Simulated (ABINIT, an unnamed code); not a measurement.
# How the form of the self-energy moves the gap of YOF (P4/nmm)

Wanted: the gap of YOF (P4/nmm) under several approximations, with cost.

Program: ABINIT 10.8.3. Level of theory: LDA and many-body steps on it, plane waves. Results are calculated unless marked as measured.

**1. Starting point**

It takes space group P4/nmm (No. 129, tetragonal). Conventional cell: a = 3.832 Å, b = 3.832 Å, c = 5.447 Å, α = 90.00°, β = 90.00°, γ = 90.00°. Y has 4 O at 2.24 Å and 4 F at 2.48 Å nearest. O has 4 Y at 2.24 Å nearest. Nearest to F lie 4 Y at 2.48 Å. Farther neighbours and most contacts between anions are not listed.

As a file:

```cif
data_structure
_symmetry_space_group_name_H-M 'P4/nmm:1'
_symmetry_Int_Tables_number 129
_cell_length_a 3.8323
_cell_length_b 3.8323
_cell_length_c 5.4467
_cell_angle_alpha 90.000
_cell_angle_beta 90.000
_cell_angle_gamma 90.000
_cell_volume 79.99
loop_
_atom_site_label
_atom_site_type_symbol
_atom_site_symmetry_multiplicity
_atom_site_Wyckoff_symbol
_atom_site_fract_x
_atom_site_fract_y
_atom_site_fract_z
_atom_site_occupancy
Y1 Y 2 c 0.50000 0.00000 0.71148 1
O1 O 2 b 0.00000 0.00000 0.50000 1
F1 F 2 a 0.50000 0.50000 0.00000 1
```

The cell and positions are those that the Materials Project relaxed with its own functionals (PBE, PBE+U or r2SCAN), kept fixed.

**2. Empty states on the mesh, 4×4×2 mesh, 288 bands**

This step: ABINIT 10.8.3; DFT, LDA, plane waves, norm-conserving pseudopotentials.

The sums over transitions need many empty states on a uniform mesh; this step solves for them.

The input, run.abi:

```
acell 3*1.0 Angstrom
rprim 
  3.832268950000 0.000000000000 0.000000000000
  0.000000000000 3.832268950000 0.000000000000
  0.000000000000 0.000000000000 5.446658780000
ntypat 3
znucl 39 8 9
natom 6
typat 1 1 2 2 3 3
xred 
  0.500000000000 0.000000000000 0.711475520000
  0.000000000000 0.500000000000 0.288524480000
  0.000000000000 0.000000000000 0.500000000000
  0.500000000000 0.500000000000 0.500000000000
  0.500000000000 0.500000000000 0.000000000000
  0.000000000000 0.000000000000 0.000000000000
pp_dirpath "pseudos"
pseudos "Y.upf, O.upf, F.upf"
ecut 36
ngkpt 4 4 2
nshiftk 1
shiftk 0 0 0
kptopt 1
chksymbreak 0
iscf -2
irdden 1
istwfk *1
nband 288
nbdbuf 26
tolwfr 1e-09
nstep 60
prtvol 0
indata_prefix "in"
outdata_prefix "out"
tmpdata_prefix "tmp"
```

Started as:

```bash
$ OMP_NUM_THREADS=1 mpirun -n 4 abinit run.abi > log
```

Numbers of over 12 decimals in the logs are rounded to 6 here.

Output:

```text
.Version 10.8.3 of ABINIT. v10.8.2 released Aug 2026.

 Symmetries : space group P4/n m m (#129); Bravais tP (primitive tetrag.)
[... echo of the input left out ...]
== DATASET  1 ==================================================================
-   mpi_nproc: 4, omp_nthreads: 1 (-1 if OMP is not activated)

--- !DatasetInfo
iteration_state: {dtset: 1, }
dimensions: {natom: 6, nkpt: 12, mband: 288, nsppol: 1, nspinor: 1, nspden: 1, mpw: 5612, }
cutoff_energies: {ecut:  36.0, pawecutdg:  -1.0, }
[...]
4.40294    4.40629    4.40629    4.43490    4.43490    4.43561    4.47740    4.48444
   4.50186    4.50570    4.51744    4.52447    4.52678    4.53836    4.54826    4.55267
 prteigrs : prtvol=0 or 1, do not print more k-points.

== END DATASET(S) ==============================================================
================================================================================

 -outvars: echo values of variables after computation  --------
            nband         288
             nkpt          12
          spgroup         129
 [... the other variables as echoed above ...]

 Calculation completed.
```

Run time: 3.7 min. Hardware: 4 MPI ranks of Intel Xeon Platinum 8559C (Emerald Rapids), shared host; peak memory 0.69 GiB.

Numbers from this step:

* gap: 4.823 eV
* k of the valence top: 0.25, 0.25, 0.5
* k of the conduction bottom: 0, 0, 0
* least direct gap: 5.073 eV
* k points computed: 12
* lowest point of the top converged band, above the valence top: 108.1832 eV

On this mesh the gap is 4.823 eV.

The density comes from a self-consistent run that is not shown.

**3. Screening, 4×4×2 mesh, 121 bands, screening to 141.5 eV**

The RPA dielectric matrix is built and inverted for each q.

This step: RPA screening on LDA, plane waves, norm-conserving pseudopotentials.

Edit run.abi of step 2 so:

```diff
@@ -24,10 +24,11 @@
 chksymbreak 0
-iscf -2
-irdden 1
 istwfk *1
-nband 288
-nbdbuf 26
-tolwfr 1e-09
-nstep 60
-prtvol 0
+occopt 1
+irdwfk 1
+optdriver 3
+nband 121
+ecuteps 5.2
+inclvkb 2
+awtr 1
+symchi 1
 indata_prefix "in"
```

Output:

```text
.Version 10.8.3 of ABINIT. v10.8.2 released Aug 2026.

 Symmetries : space group P4/n m m (#129); Bravais tP (primitive tetrag.)
[... echo of the input left out ...]
== DATASET  1 ==================================================================
-   mpi_nproc: 4, omp_nthreads: 1 (-1 if OMP is not activated)

--- !DatasetInfo
iteration_state: {dtset: 1, }
dimensions: {natom: 6, nkpt: 12, mband: 121, nsppol: 1, nspinor: 1, nspden: 1, mpw: 5612, }
cutoff_energies: {ecut:  36.0, pawecutdg:  -1.0, }
electrons: {nelect:   4.80000000E+01, charge:   0.00000000E+00, occopt:   1.00000000E+00, tsmear:   1.00000000E-02, }

 SCREENING: Calculation of the susceptibility and dielectric matrices

 Based on a program developped by R.W. Godby, V. Olevano, G. Onida, and L. Reining.
 Incorporated in ABINIT by V. Olevano, G.-M. Rignanese, and M. Torrent.
.Using double precision arithmetic ; gwpc =  8

[... cell and pseudopotentials left out ...]
--------------------------------------------------------------------------------

 ==== K-mesh for the wavefunctions ====
 Number of points in the irreducible wedge :    12
[... list of points left out ...]
 Together with 16 symmetry operations and time-reversal symmetry
 yields    32 points in the full Brillouin Zone.

 ==== Q-mesh for the screening function ====
 Number of points in the irreducible wedge :    12
[... list of points left out ...]
 Together with 16 symmetry operations and time-reversal symmetry
 yields    32 points in the full Brillouin Zone.

 setmesh: FFT mesh size selected  =    30x   30x   40
          total number of points  =        36000

 vcoul_init : cutoff-mode = AUXILIARY_FUNCTION
 q-points for optical limit:   1
     1)      0.000010    0.000020    0.000030

- screening: taking advantage of time-reversal symmetry
- Maximum band index for partially occupied states nbvw = 24
- Remaining bands to be divided among processors   nbcw = 97
- Number of bands treated by each node ~24

 Number of electrons calculated from density =   48.0000; Expected =   48.0000
 average of density, n =  0.088921
 r_s =    1.3899
 omega_plasma =   28.7645 [eV]

 calculating chi0 at frequencies [eV] :
  1    0.000000E+00    0.000000E+00
  2    0.000000E+00    2.876450E+01

--------------------------------------------------------------------------------
  q-point number  1        q = ( 0.000000, 0.000000, 0.000000) [r.l.u.]
--------------------------------------------------------------------------------
[... chi0 elements left out ...]
 For q-point:  0.000010 0.000020 0.000030
  dielectric constant =   3.2766
  dielectric constant without local fields =   3.6263

  Average fulfillment of the sum rule on Im[epsilon] for q-point    1 :     58.90  [%]
[... wings left out ...]
  q-point number  2        q = ( 0.250000, 0.000000, 0.000000) [r.l.u.]
--------------------------------------------------------------------------------
[... chi0 elements left out ...]
  Average fulfillment of the sum rule on Im[epsilon] for q-point    2 :     69.34  [%]

 [... 10 further q-points ...]
```

The job ended after 1.7 min (4 MPI ranks; peak memory 1.9 GiB).

This step gave:

```
ε∞ with local fields, on this mesh, along the program's q direction : 3.277
the same without local fields                                       : 3.626
plasma frequency                                                    : 28.76 eV
plane waves in the screening matrix                                 : 319
```

Local fields lower ε∞ by 10 %. On a Γ-centred mesh this coarse the value itself is usually too large, while a short band sum pulls it down.

**4. G0W0, Godby-Needs plasmon pole**

The self-energy is evaluated for the states that the input lists, and the levels follow from it, in one-shot runs by the linearised quasiparticle equation.

This step: G0W0 on LDA, plane waves, norm-conserving pseudopotentials.

Edit run.abi of step 3 so:

```diff
@@ -27,8 +27,17 @@
 irdwfk 1
-optdriver 3
+optdriver 4
 nband 121
+gwcalctyp 0
+ecutsigx 36
+symsigma 1
+nkptgw 2
+kptgw 
+  0.2500000000 0.2500000000 0.5000000000
+  0.0000000000 0.0000000000 0.0000000000
+bdgw 
+  23 26
+  23 26
 ecuteps 5.2
-inclvkb 2
-awtr 1
-symchi 1
+irdscr 1
+ppmodel 1
 indata_prefix "in"
```

Output:

```text
.Version 10.8.3 of ABINIT. v10.8.2 released Aug 2026.

 Symmetries : space group P4/n m m (#129); Bravais tP (primitive tetrag.)
[... echo of the input left out ...]
== DATASET  1 ==================================================================
-   mpi_nproc: 4, omp_nthreads: 1 (-1 if OMP is not activated)

--- !DatasetInfo
iteration_state: {dtset: 1, }
dimensions: {natom: 6, nkpt: 12, mband: 121, nsppol: 1, nspinor: 1, nspden: 1, mpw: 5612, }
cutoff_energies: {ecut:  36.0, pawecutdg:  -1.0, }
electrons: {nelect:   4.80000000E+01, charge:   0.00000000E+00, occopt:   1.00000000E+00, tsmear:   1.00000000E-02, }

 SIGMA: Calculation of the GW corrections

 Based on a program developped by R.W. Godby, V. Olevano, G. Onida, and L. Reining.
 Incorporated in ABINIT by V. Olevano, G.-M. Rignanese, and M. Torrent.
.Using double precision arithmetic ; gwpc =  8

[... cell and pseudopotentials left out ...]
--------------------------------------------------------------------------------

 ==== K-mesh for the wavefunctions ====
 Number of points in the irreducible wedge :    12
[... list of points left out ...]
 Together with 16 symmetry operations and time-reversal symmetry
 yields    32 points in the full Brillouin Zone.

 ==== Q-mesh for screening function ====
 Number of points in the irreducible wedge :    12
[... list of points left out ...]
 Together with 16 symmetry operations and time-reversal symmetry
 yields    32 points in the full Brillouin Zone.

 vcoul_init : cutoff-mode = AUXILIARY_FUNCTION
 q-points for optical limit:   1
     1)      0.000010    0.000020    0.000030
 setmesh: FFT mesh size selected  =    40x   40x   60
          total number of points  =        96000

 Number of electrons calculated from density =   48.0000; Expected =   48.0000
 average of density, n =  0.088921
 r_s =    1.3899
 omega_plasma =   28.7645 [eV]

 === KS Band Gaps ===
  >>>> For spin  1
   Minimum direct gap =   5.0731 [eV], located at k-point      :   0.0000  0.0000  0.0000
   Fundamental gap    =   4.8227 [eV], Top of valence bands at :   0.2500  0.2500  0.5000
                                       Bottom of conduction at :   0.0000  0.0000  0.0000
 SIGMA fundamental parameters:
 PLASMON POLE MODEL  1
 number of plane-waves for SigmaX                 5511
 number of plane-waves for SigmaC and W            319
 number of plane-waves for wavefunctions          5511
 number of bands                                   121
 number of independent spin polarizations            1
 number of spinorial components                      1
 number of k-points in IBZ                          12
 number of q-points in IBZ                          12
 number of symmetry operations                      16
 number of k-points in BZ                           32
 number of q-points in BZ                           32
 number of frequencies for dSigma/dE                 9
 frequency step for dSigma/dE [eV]                0.25
 number of omega for Sigma on real axis              0
 max omega for Sigma on real axis  [eV]           0.00
 zcut for avoiding poles [eV]                     0.10

 EPSILON^-1 parameters (SCR file):
 dimension of the eps^-1 matrix on file            319
 dimension of the eps^-1 matrix used               319
 number of plane-waves for wavefunctions          5511
 number of bands                                   121
 number of q-points in IBZ                          12
 number of frequencies                               2
 number of real frequencies                          1
 number of imag frequencies                          1

 matrix elements of self-energy operator (all in [eV])

 Perturbative Calculation

--- !SelfEnergy_ee
iteration_state: {dtset: 1, }
kpoint     : [   0.250,    0.250,    0.500, ]
spin       : 1
KS_gap     :    5.391
QP_gap     :    7.665
Delta_QP_KS:    2.274
data: !SigmaeeData |
     Band     E0 <VxcDFT>   SigX SigC(E0)      Z dSigC/dE  Sig(E)    E-E0       E
       23   3.641 -18.933 -24.535   4.655   0.797  -0.255 -19.687  -0.755   2.886
       24   5.082 -19.753 -24.953   4.517   0.798  -0.254 -20.298  -0.545   4.537
       25  10.473 -12.622  -6.982  -3.618   0.855  -0.169 -10.892   1.729  12.202
       26  11.124 -13.739  -7.725  -3.741   0.848  -0.179 -11.811   1.928  13.052

--- !SelfEnergy_ee
iteration_state: {dtset: 1, }
kpoint     : [   0.000,    0.000,    0.000, ]
spin       : 1
KS_gap     :    5.073
QP_gap     :    6.910
Delta_QP_KS:    1.837
data: !SigmaeeData |
     Band     E0 <VxcDFT>   SigX SigC(E0)      Z dSigC/dE  Sig(E)    E-E0       E
       23   4.831 -19.284 -24.430   4.439   0.799  -0.252 -19.849  -0.564   4.267
       24   4.831 -19.284 -24.430   4.439   0.799  -0.252 -19.849  -0.564   4.267
       25   9.904 -10.716  -5.706  -3.539   0.865  -0.156  -9.444   1.273  11.177
       26  10.613 -13.462  -7.976  -3.397   0.847  -0.181 -11.693   1.769  12.382

== END DATASET(S) ==============================================================
================================================================================

 -outvars: echo values of variables after computation  --------
           etotal      0.0000000000E+00
            nband         121
             nkpt          12
          spgroup         129
 [... the other variables as echoed above ...]

 Calculation completed.
```

Run time: 20 s. Hardware: 4 MPI ranks; peak memory 1.6 GiB.

Numbers from this step:

- G0W0 gap on the points computed: 6.64 eV
- starting gap on the mesh: 4.823 eV
- k of the valence top: 0.25, 0.25, 0.5
- k of the conduction bottom: 0, 0, 0
- Z at the valence top: 0.798
- Z at the conduction bottom: 0.865
- least direct G0W0 gap on the computed points: 6.910 eV

The gap on the mesh goes from 4.82 eV to 6.64 eV, a correction of +1.82 eV.

**5. G0W0, von der Linden-Horsch plasmon pole**

Edit run.abi of step 4 so:

```diff
@@ -41,3 +41,3 @@
 irdscr 1
-ppmodel 1
+ppmodel 3
 indata_prefix "in"
```

Output:

```text
.Version 10.8.3 of ABINIT. v10.8.2 released Aug 2026.

 Symmetries : space group P4/n m m (#129); Bravais tP (primitive tetrag.)
[... echo of the input left out ...]
== DATASET  1 ==================================================================
-   mpi_nproc: 4, omp_nthreads: 1 (-1 if OMP is not activated)

--- !DatasetInfo
iteration_state: {dtset: 1, }
dimensions: {natom: 6, nkpt: 12, mband: 121, nsppol: 1, nspinor: 1, nspden: 1, mpw: 5612, }
cutoff_energies: {ecut:  36.0, pawecutdg:  -1.0, }
electrons: {nelect:   4.80000000E+01, charge:   0.00000000E+00, occopt:   1.00000000E+00, tsmear:   1.00000000E-02, }

 SIGMA: Calculation of the GW corrections

 Based on a program developped by R.W. Godby, V. Olevano, G. Onida, and L. Reining.
 Incorporated in ABINIT by V. Olevano, G.-M. Rignanese, and M. Torrent.
.Using double precision arithmetic ; gwpc =  8

[... cell and pseudopotentials left out ...]
--------------------------------------------------------------------------------

 ==== K-mesh for the wavefunctions ====
 Number of points in the irreducible wedge :    12
[... list of points left out ...]
 Together with 16 symmetry operations and time-reversal symmetry
 yields    32 points in the full Brillouin Zone.

 ==== Q-mesh for screening function ====
 Number of points in the irreducible wedge :    12
[... list of points left out ...]
 Together with 16 symmetry operations and time-reversal symmetry
 yields    32 points in the full Brillouin Zone.

 vcoul_init : cutoff-mode = AUXILIARY_FUNCTION
 q-points for optical limit:   1
     1)      0.000010    0.000020    0.000030
 setmesh: FFT mesh size selected  =    40x   40x   60
          total number of points  =        96000

 Number of electrons calculated from density =   48.0000; Expected =   48.0000
[...]
number of omega for Sigma on real axis              0
 max omega for Sigma on real axis  [eV]           0.00
 zcut for avoiding poles [eV]                     0.10

 EPSILON^-1 parameters (SCR file):
 dimension of the eps^-1 matrix on file            319
 dimension of the eps^-1 matrix used               319
 number of plane-waves for wavefunctions          5511
 number of bands                                   121
 number of q-points in IBZ                          12
 number of frequencies                               2
 number of real frequencies                          1
 number of imag frequencies                          1

 matrix elements of self-energy operator (all in [eV])

 Perturbative Calculation

--- !SelfEnergy_ee
iteration_state: {dtset: 1, }
kpoint     : [   0.250,    0.250,    0.500, ]
spin       : 1
KS_gap     :    5.391
QP_gap     :    7.745
Delta_QP_KS:    2.354
data: !SigmaeeData |
     Band     E0 <VxcDFT>   SigX SigC(E0)      Z dSigC/dE  Sig(E)    E-E0       E
       23   3.641 -18.933 -24.535   4.423   0.863  -0.158 -19.951  -1.018   2.623
       24   5.082 -19.753 -24.953   4.362   0.860  -0.163 -20.474  -0.720   4.361
       25  10.473 -12.622  -6.982  -3.831   0.903  -0.108 -10.988   1.633  12.106
[...]
--- !SelfEnergy_ee
iteration_state: {dtset: 1, }
kpoint     : [   0.000,    0.000,    0.000, ]
spin       : 1
KS_gap     :    5.073
QP_gap     :    6.951
Delta_QP_KS:    1.878
data: !SigmaeeData |
     Band     E0 <VxcDFT>   SigX SigC(E0)      Z dSigC/dE  Sig(E)    E-E0       E
[...]
25   9.904 -10.716  -5.706  -3.786   0.911  -0.098  -9.601   1.116  11.020
       26  10.613 -13.462  -7.976  -3.565   0.897  -0.115 -11.740   1.722  12.335

== END DATASET(S) ==============================================================
================================================================================

 -outvars: echo values of variables after computation  --------
           etotal      0.0000000000E+00
            nband         121
             nkpt          12
          spgroup         129
 [... the other variables as echoed above ...]

 Calculation completed.
```

Elapsed: 12 s, on 4 MPI ranks; peak memory 1.5 GiB.

This step gave:

```
G0W0 gap on the points computed              : 6.659 eV
starting gap on the mesh                     : 4.823 eV
k of the valence top                         : 0.25, 0.25, 0.5
k of the conduction bottom                   : 0, 0, 0
Z at the valence top                         : 0.86
Z at the conduction bottom                   : 0.911
least direct G0W0 gap on the computed points : 6.952 eV
```

Against G0W0 in ABINIT (4×4×2 mesh, 121 bands, screening to 141.5 eV, Godby-Needs plasmon pole), the gap moves by +0.019 eV.

**6. G0W0, Hybertsen-Louie plasmon pole**

Edit run.abi of step 5 so:

```diff
@@ -41,3 +41,3 @@
 irdscr 1
-ppmodel 3
+ppmodel 2
 indata_prefix "in"
```

Output:

```text
.Version 10.8.3 of ABINIT. v10.8.2 released Aug 2026.

 Symmetries : space group P4/n m m (#129); Bravais tP (primitive tetrag.)
[... echo of the input left out ...]
== DATASET  1 ==================================================================
-   mpi_nproc: 4, omp_nthreads: 1 (-1 if OMP is not activated)

--- !DatasetInfo
iteration_state: {dtset: 1, }
dimensions: {natom: 6, nkpt: 12, mband: 121, nsppol: 1, nspinor: 1, nspden: 1, mpw: 5612, }
cutoff_energies: {ecut:  36.0, pawecutdg:  -1.0, }
[...]
Band     E0 <VxcDFT>   SigX SigC(E0)      Z dSigC/dE  Sig(E)    E-E0       E
[...]
25   9.904 -10.716  -5.706  -3.779   0.897  -0.115  -9.611   1.105  11.009
       26  10.613 -13.462  -7.976  -3.541   0.884  -0.131 -11.742   1.720  12.333

== END DATASET(S) ==============================================================
================================================================================

 -outvars: echo values of variables after computation  --------
           etotal      0.0000000000E+00
            nband         121
             nkpt          12
          spgroup         129
 [... the other variables as echoed above ...]

 Calculation completed.
```

The job ended after 21 s (4 MPI ranks; peak memory 1.5 GiB; 83 s of CPU time).

This step gave:

```yaml
g0w0_gap_on_the_points_computed: 6.829 eV
starting_gap_on_the_mesh: 4.823 eV
k_of_the_valence_top: 0.25, 0.25, 0.5
k_of_the_conduction_bottom: 0, 0, 0
least_direct_g0w0_gap_on_the_computed_points: 7.102 eV
```

Against G0W0 in ABINIT (4×4×2 mesh, 121 bands, screening to 141.5 eV, Godby-Needs plasmon pole), the gap moves by +0.189 eV.

[end of part 1 of 2]

[Paths, hosts, dates, memory and timing lines, banners, echoed tables and standing remarks are left out of the program output.]

[Logs are printed without paths, hosts, clocks, repeated set-up lines and the standing remarks that a program may print on its own settings, such as how far it seeks lower states.]

[Runs of the session that timed out or met a known fault of the program may be left out.]

[Hosts, paths, dates, database ids (printed as entryN), source tags and the programs' standing remarks are cut or masked in the printed files.]

[G0W0 gaps are taken among the corrected bands and points alone; a level outside them can change the order at an edge.]

[Where the unnamed code stands beside ABINIT at settings called matched, ABINIT's density can come from a denser mesh and the files from another edition; pairs whose starting gaps differed by over 0.03 eV were left out, so agreement reads better than it is.]
